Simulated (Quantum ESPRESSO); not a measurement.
Computed results, one entry a study. Some values are withheld and marked by numbers in brackets.

```cif
data_kmgf3
_symmetry_space_group_name_H-M 'Pm-3m'
_symmetry_Int_Tables_number 221
_cell_length_a 3.9895
_cell_length_b 3.9895
_cell_length_c 3.9895
_cell_angle_alpha 90.000
_cell_angle_beta 90.000
_cell_angle_gamma 90.000
_cell_volume 63.50
loop_
_atom_site_label
_atom_site_type_symbol
_atom_site_symmetry_multiplicity
_atom_site_Wyckoff_symbol
_atom_site_fract_x
_atom_site_fract_y
_atom_site_fract_z
_atom_site_occupancy
K1 K 1 b 0.50000 0.50000 0.50000 1
Mg1 Mg 1 a 0.00000 0.00000 0.00000 1
F1 F 3 d 0.50000 0.00000 0.00000 1
_calc_subject 'KMgF3 (Pm-3m): zone-centre phonons'
_calc_method 'DFT PBEsol, scalar-relativistic, plane waves, GBRV ultrasoft pseudopotentials'
_calc_program 'Quantum ESPRESSO 7.5'
_calc_settings_of_one_run 'cutoff 55 Ry, 8×8×8 k-mesh, fixed occupations, response threshold 1.00e-18, field response on, q point (0, 0, 0)'
_calc_notes 'These are harmonic frequencies at zero temperature: anharmonic shifts and linewidths and thermal expansion are left out.'
_calc_space_group_after_relaxation 'Pm-3m'
_calc_volume_per_atom '12.7 Å³'
_calc_gap_on_the_k_mesh '7.11 eV'
_calc_highest_optical_zone_centre_mode_no_lo_to_term '463.8 cm⁻¹'
_calc_lowest_optical_zone_centre_mode '143.2 cm⁻¹'
_calc_highest_mode_moved_by_the_lo_to_term '[1]'
_calc_mean_high_frequency_dielectric_constant '2.11'
_calc_largest_born_charge_in_size_third_of_the_trace '2.00 e'
_calc_mean_static_dielectric_constant '7.01'
_calc_imaginary_optical_modes_at_the_zone_centre_no_q_mesh_in_this_session 'none'
```

Q: Give the missing entries.

[1] highest mode moved by the LO-TO term (KMgF3): 554.4 cm⁻¹. Along the directions run, the highest mode that the macroscopic field moves lies at 554 cm⁻¹.

Wall times in the study that this comes from, which may hold more runs than are used here (PBEsol, KMgF3, 5 atoms), on shared hosts:

| program | run | k-mesh | cutoff | hardware | runs | wall time |
| --- | --- | --- | --- | --- | --- | --- |
| Quantum ESPRESSO's pw.x | SCF | 4×4×4 | 55 Ry | 4 MPI ranks of Arm Neoverse V1 | 1 | 8.1 s |
| Quantum ESPRESSO's pw.x | cell relaxation | 6×6×6 | 66 Ry | 4 MPI ranks of Arm Neoverse V1 | 1 | 68 s |
| Quantum ESPRESSO's pw.x | SCF | 8×8×8 | 55 Ry | 4 MPI ranks of Arm Neoverse V1 | 7 | 20 to 71 s each |
| Quantum ESPRESSO's ph.x | phonons by linear response | 8×8×8 | 55 Ry | 4 MPI ranks of Arm Neoverse V1 | 4 | 12 to 14 min each |
| Quantum ESPRESSO's dynmat.x | zone-centre modes, IR and Raman | 8×8×8 | 55 Ry | 1 thread of Arm Neoverse V1 | 2 | 0.46 s each |

Each time is that of one step. Some steps read the files of earlier runs, which need not all be listed here.

[Host names and launcher messages were left out of these logs when they were recorded.]

[Logs are printed without paths, hosts, clocks, repeated set-up lines and the standing remarks that a program may print on its own settings, such as how far it seeks lower states.]

[Hosts, paths, dates, database ids (printed as entryN), source tags and the programs' standing remarks are cut or masked in the printed files.]
